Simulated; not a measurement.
# The antisite P_B in BP (F-43m) at charge +1, part 2 of 2

How does the lattice of BP (F-43m) respond to P_B at charge +1, and which states lie at the filling edge? The model is a cell of 54 host atoms with 1 B taken out and 1 P put in.

Plane-wave PAW DFT, r2SCAN; relaxation and single points of a defect supercell at fixed charge in a uniform background.

So far: Set-up; Relaxing the atoms, r2SCAN.

**3. Levels and charges at this geometry**

Level of this step: plane-wave PAW DFT, r2SCAN; single point of a charged defect supercell on the structure relaxed with r2SCAN.

This run also reports how far each state near the gap is spread, and the spin density at the nuclei.

Input file qp1_M1.point/input.yaml:

```yaml
crystal:
  checkpoint: "../qp1_M1.relax.run"
  host: checkpoint
total_charge: 1
basis:
  ecutwfc: 500
  xc_grid: 2
hamiltonian:
  xc: r2scan
kpoints:
  mp_grid: { grid: [2, 2, 2], shift: [0.5, 0.5, 0.5] }
magnetization:
  spin_polarized: true
  initial_magnetization: 1
  spin_locking: { lock_magnetization: hard }
scf:
  occupations: { method: fixed }
  max_iter: 60
output:
  forces: true
  eigenvalues: true
  charged_corrections:
    epsilon: 9.31
    static_epsilon: 9.42
    defect_position: [0.666667, 0.333333, 0.666667]
  eigenstates: { localisation: true }
  populations: true
  efg: {}
checkpoint:
  read: "../qp1_M1.relax.run"
  write: "../qp1_M1.point.run"
  compress: false
  write_wavefunctions: false
  write_every: 100000
```

On the command line:

```bash
$ dft run input.yaml --threads 4 --pin off --max-ram 7536MiB --backend cpu --events-out ev --progress --plain --runs-dir out
```

Numbers of over 12 decimals in the logs are rounded to 6 here.

The program printed:

```text
[...]
Warning: at least one further symmetry operation maps every atom of the structure, as the run holds it, onto an atom to within 3.10e-5 (fractional), and is not used: no operation is sought that the atoms, as the run holds them, miss by more than 2.00e-5, [...]
[...]
crystal.checkpoint: the structure is that of <dir>, a `relax` run, at its step 6: its result, under r2scan at a charge of 1 e; 54 atoms read, 0 with a starting moment; crystal.structure_sha256 for this input is
[...]
Crystal: 54 atoms, lattice volume = 630.197 Å³
Basis set: ecut = 500 eV, 16049 PW (Γ), exchange–correlation on 144×144×144 points (8 copies of the dense FFT grid, shifted against one another)
Bands: 163, of which v1, the nominal top of the filled ones, is band 109 counted from 1 (108 counted from 0)
Symmetry: 1 space group operations
[...]
k-points: 4 of 8 (time reversal used)
[...]
Stability of the state it starts from, as read at its close in the collinear treatment: not read, because the mixer in use, unlike msr1, does not test its closes by its own steps (another_mixer); its run was given moments
Starting moments: Σ|m| = 1 μB on 54 of 54 sites; this step starts from the density that it was given
[...]
SCF iter   1: F=—  HF=-25360.031954 eV  |F-HF|=—  |Δ(HF+E_count)|=         —  Δρ=2.94e-7 (↑2.94e-7 ↓2.94e-7)  dr2=2.14e-9  dr2_τ=8.14e-12  dr2_m=4.20e-12  M=1.000 μB ∫|m|=1.052 μB  β_m=1.20  ethr=3.18e-12  ⟨swp⟩=3.0  Hψ=3057  notcnv=0
[...]
SCF iter   2: F=-25360.031954 eV  HF=-25360.031954 eV  |F-HF|=1.67e-10  |Δ(HF+E_count)|=  1.89e-10  Δρ=2.25e-7 (↑2.24e-7 ↓2.25e-7)  dr2=1.29e-9  dr2_τ=4.51e-12  dr2_m=9.65e-14  M=1.000 μB ∫|m|=1.052 μB  ethr=1.00e-12  ⟨swp⟩=1.0  Hψ=1336  notcnv=0
SCF 1 converged in 2 iterations: F = -25360.031954 eV  dr2 = 1.29e-9
[...]
this state was not tested for a lower state beside it, because the mixer in use, unlike msr1, does not test its closes by its own steps (another_mixer; see scf.mixing.algorithm and scf.lower_state_search)
SCF converged after 2 iterations
Magnetization: 1.0000 μB (109.0000 up, 108.0000 down)
Absolute magnetization: 1.0548 μB (∫|ρ↑−ρ↓|, with the PAW one-centre terms)
[...]
Per-site moments (μB) at R_I (Å): [(0.0027769, 0.808366), (0.0070062, 0.804724), (0.00232908, 0.808321), [... 51 left out ...]
Free energy (F): -25360.031954 eV
[...]
Internal energy: -25360.031954 eV  (E = F + TS)
E sigma→0 (E₀):  -25360.031954 eV
Fermi energy:    10.725427 (↑ 10.725427, ↓ 9.133892) eV
[...]
--- Forces (eV/Å), atoms counted from 1 ---
  atom   1  B     -0.00065667     0.00072774    -0.00034080
  atom   2  P     -0.00025774     0.00091673     0.00075843
  [... 8 atoms left out ...]
  atom  11  B      0.00046886    -0.00078794     0.00033418
  [... 10 atoms left out ...]
  atom  22  P      0.00478086     0.00859620     0.00274876
  [... 1 atom left out ...]
  atom  24  P     -0.00396320    -0.00233698     0.00022754
  [... 3 atoms left out ...]
  atom  28  P      0.00393609    -0.00249085     0.00272643
  atom  29  B      0.00032770    -0.00107951    -0.00024707
  [... 7 atoms left out ...]
  atom  37  B      0.00104626    -0.00008020    -0.00044994
  [... 2 atoms left out ...]
  atom  40  P     -0.00341660     0.00275554     0.00006441
  atom  41  B     -0.00077970    -0.00024238    -0.00076856
  [... 1 atom left out ...]
  atom  43  B      0.00047124    -0.00012833     0.00064898
  [... 3 atoms left out ...]
  atom  47  P     -0.00312854    -0.00402659    -0.00988533
  [... 7 atoms left out ...]
  max |Σ_I F_I| component: 1.28e-3 eV/Å
--- PAW observables at the nuclei: V_zz in 10²¹ V/m², potentials from the cell's mean, atoms counted from 1 ---
  [... 20 lines on atoms farther from the defect left out ...]
  atom  11  B  V_zz =    +0.330475   η = 0.2191   by run symmetry: allowed
            electrostatic potential = -325.979772 V   contact ρ = 484.762577 e/Å³   contact ρ_s (e/Å³): all electrons +0.093198, valence +0.086100
  [... 20 lines on atoms farther from the defect left out ...]
  atom  22  P  V_zz =    +8.876842   η = 0.0004   by run symmetry: allowed
[...]
atom  24  P  V_zz =    +8.186127   η = 0.0808   by run symmetry: allowed
[...]
atom  28  P  V_zz =    +8.178225   η = 0.0811   by run symmetry: allowed
[...]
atom  29  B  V_zz =    +0.324503   η = 0.3851   by run symmetry: allowed
[...]
atom  37  B  V_zz =    +0.273374   η = 0.1720   by run symmetry: allowed
[...]
atom  40  P  V_zz =    +8.180228   η = 0.0809   by run symmetry: allowed
[...]
atom  41  B  V_zz =    +0.324480   η = 0.3853   by run symmetry: allowed
[...]
atom  43  B  V_zz =    +0.330070   η = 0.2193   by run symmetry: allowed
[...]
atom  47  P  V_zz =    +0.509920   η = 0.0028   by run symmetry: allowed
[...]
--- Charged-cell corrections in eV (Makov–Payne, q = +1.000 e, ε = 9.310 of the electrons, 9.420 with the ions) ---
[...]
E_corr1          = +0.260527  (monopole, q²α_M/2εL)
  F Makov-Payne    = n/a  (the rows are of the electrons' constant alone; dft place-levels tells what screens the charge)
[...]
--- Band table (eV; the first three rows and the last of 8) ---
[...]
[... further k-points left out ...]
--- Löwdin populations: 54 sites ---
  site symbol       q [e]    m [muB]
     0      B      3.6859     0.0084
     1      P      4.2227     0.0188
  [... 8 atoms left out ...]
    10      B      3.6926     0.0125
  [... 10 atoms left out ...]
    21      P      4.2860     0.0190
  [... 1 atom left out ...]
    23      P      4.2881     0.0821
  [... 3 atoms left out ...]
    27      P      4.2882     0.0817
    28      B      3.6905     0.0089
  [... 7 atoms left out ...]
    36      B      3.6971     0.0100
  [... 2 atoms left out ...]
    39      P      4.2881     0.0818
    40      B      3.6904     0.0089
  [... 1 atom left out ...]
    42      B      3.6927     0.0125
  [... 3 atoms left out ...]
    46      P      4.6819     0.1263
  [... 7 atoms left out ...]
  spilling = 0.009409 (of n_electrons = 217.000000)
```

It took 60 s on 4 threads of Arm Neoverse V1, shared host; peak memory 3 GiB; 3.9 min of CPU time.

From eigenstates.tsv, first k-point; energies on the run's zero. The participation number counts the atoms that a state is spread over, of 54; bands count from 0.

| spin | band | energy (eV) | occupation | participation | largest share on | share |
| --- | --- | --- | --- | --- | --- | --- |
| down | 102 | 7.854 | 1.00 | 46.7 | P6 | 0.03 |
| down | 103 | 8.188 | 1.00 | 52.7 | B3 | 0.02 |
| down | 104 | 8.188 | 1.00 | 52.7 | B33 | 0.03 |
| down | 105 | 8.380 | 1.00 | 50.8 | B21 | 0.03 |
| down | 106 | 9.134 | 1.00 | 52.0 | B1 | 0.03 |
| down | 107 | 9.134 | 1.00 | 52.0 | B31 | 0.03 |
| down | 108 | 10.734 | 0.00 | 26.5 | P47 | 0.09 |
| down | 109 | 11.017 | 0.00 | 31.2 | P47 | 0.11 |
| down | 110 | 11.017 | 0.00 | 31.3 | P47 | 0.11 |
| down | 111 | 11.242 | 0.00 | 27.0 | P47 | 0.12 |
| down | 112 | 11.414 | 0.00 | 43.8 | P24 | 0.05 |
| up | 103 | 8.177 | 1.00 | 52.7 | B3 | 0.03 |
| up | 104 | 8.177 | 1.00 | 52.7 | B33 | 0.03 |
| up | 105 | 8.358 | 1.00 | 50.7 | B21 | 0.03 |
| up | 106 | 9.123 | 1.00 | 52.0 | B1 | 0.03 |
| up | 107 | 9.123 | 1.00 | 52.0 | B31 | 0.03 |
| up | 108 | 10.490 | 1.00 | 19.8 | P47 | 0.12 |
| up | 109 | 10.922 | 0.00 | 26.9 | P47 | 0.12 |
| up | 110 | 10.923 | 0.00 | 27.0 | P47 | 0.12 |
| up | 111 | 11.135 | 0.00 | 26.2 | P47 | 0.12 |
| up | 112 | 11.362 | 0.00 | 43.8 | P24 | 0.05 |
| up | 113 | 11.362 | 0.00 | 43.8 | P28 | 0.05 |

Under r2SCAN at the first k-point of a 2×2×2 shifted mesh, the highest filled state is spin up, spread over 20 of 54 atoms, and the lowest empty one, 0.24 eV above it, is spin down, spread over 26 of 54 atoms.

Valence electrons by atom (Löwdin), nearest atoms first, with the excess over far atoms of the same element, which can also hold differences between inequivalent host sites (the log counts sites from 0):

| atom | distance from the centre (Å) | electrons | excess |
| --- | --- | --- | --- |
| P47 | 0.03 | 4.682 | 0.455 |
| P22 | 2.13 | 4.286 | 0.059 |
| P24 | 2.17 | 4.288 | 0.062 |
| P40 | 2.17 | 4.288 | 0.062 |
| P28 | 2.18 | 4.288 | 0.062 |
| B41 | 3.23 | 3.690 | 0.007 |
| B43 | 3.23 | 3.693 | 0.009 |
| B11 | 3.23 | 3.693 | 0.009 |

The largest moments in the atoms' spheres: P47 0.06, P24 0.03, P40 0.03, P28 0.03, P2 0.01, P32 0.01 μB.

Isotropic hyperfine couplings from the contact spin densities (Fermi contact term with core polarisation, no dipolar part), the largest:

| atom | isotope | distance from the centre (Å) | contact spin density (e/Å³) | A (MHz) |
| --- | --- | --- | --- | --- |
| P47 | 31P | 0.03 | 3.59 | 962.2 |
| P24 | 31P | 2.17 | 0.505 | 135.5 |
| P40 | 31P | 2.17 | 0.503 | 135.0 |
| P28 | 31P | 2.18 | 0.502 | 134.8 |
| P2 | 31P | 4.94 | 0.316 | 84.8 |
| P32 | 31P | 4.94 | 0.315 | 84.6 |
| P16 | 31P | 4.94 | 0.314 | 84.4 |
| P44 | 31P | 3.77 | 0.198 | 53.0 |
| P12 | 31P | 3.77 | 0.198 | 53.0 |
| P54 | 31P | 3.76 | 0.198 | 53.0 |

From the caveats of place-levels on the r2SCAN run of this state at a 2×2×2 shifted mesh, each cut to its opening words:

- charge +1 (1 μB): it parts from the run at its places by a charge that spreads by about 2.2 Å along one vector (1.4 Å or more is wide), by its potential at epsilon 9.31, taken [...]
- charge +1 (1 μB): its alignment with the host at atomic sites is doubtful: the mean over the far sites moves by -0.1155 eV from their farther parts to their nearer, more than [...]
- charge +1 (1 μB): flagged: stability check not made

**4. What came out**

```
charge                                                                 : +1
total moment                                                           : 1.00 μB, locked in the input
energy gained in the first finished relaxation of this state as set up : 3.41 eV, from the randomly displaced start
largest displacement from the ideal sites                              : 0.21 Å
neighbours of P47                                                      : P 2.16, P 2.16, P 2.16, P 2.16, B 3.21, B 3.21, B 3.21, B 3.24, B 3.24, B 3.24, B 3.24, B 3.24, B 3.24, B 3.26 Å
move of P47 off its site                                               : 0.03 Å
highest filled state at the first k-point                              : spin up, spread over 20 of 54 atoms
lowest empty state at the first k-point                                : 0.24 eV above it, spin down, spread over 26 of 54 atoms
```

At charge +1 the cell relaxes by 3.41 eV from its start (a figure that depends in part on that start) in its first finished relaxation; after the last one (r2SCAN) atoms stand up to 0.21 Å from the ideal sites; at the first k-point the highest filled state is spread over 20 of 54 atoms and the lowest empty one lies 0.24 eV above it. place-levels (r2SCAN) holds charge +1 at 1 μB, and puts (+2/+1) at 0.61 eV and (+1/0) at 1.10 eV above the valence top, with a gap of 1.41 eV. The energy fell by 3.406 eV from the randomly displaced start; against the sites as typed, P24 ends farthest off, by 0.21 Å, once the mean shift is taken out. Against a neutral run at the same places, place-levels reads the difference in charge as wide (2.25 Å where it is widest against the cell, wide from 1.36 Å); the carrier so read can be that of either run. Under r2SCAN the spin or a carrier reads as spread out; as far as it is, those hyperfine couplings shrink as the cell grows and aren't those of a centre alone. What this leaves open: r2SCAN makes the gap too small and tends to spread out bound carriers.

[Logs are printed without paths, hosts, clocks, repeated set-up lines and the standing remarks that a program may print on its own settings, such as how far it seeks lower states.]

[Hosts, paths, dates, database ids (printed as entryN), source tags and the programs' standing remarks are cut or masked in the printed files.]

[A defect's name tells the site on which it was built; relaxed atoms can leave that site.]

[For some hosts the program warned that the k-mesh of the response run may be too coarse for force constants and the static dielectric constant; such warnings are not shown here.]
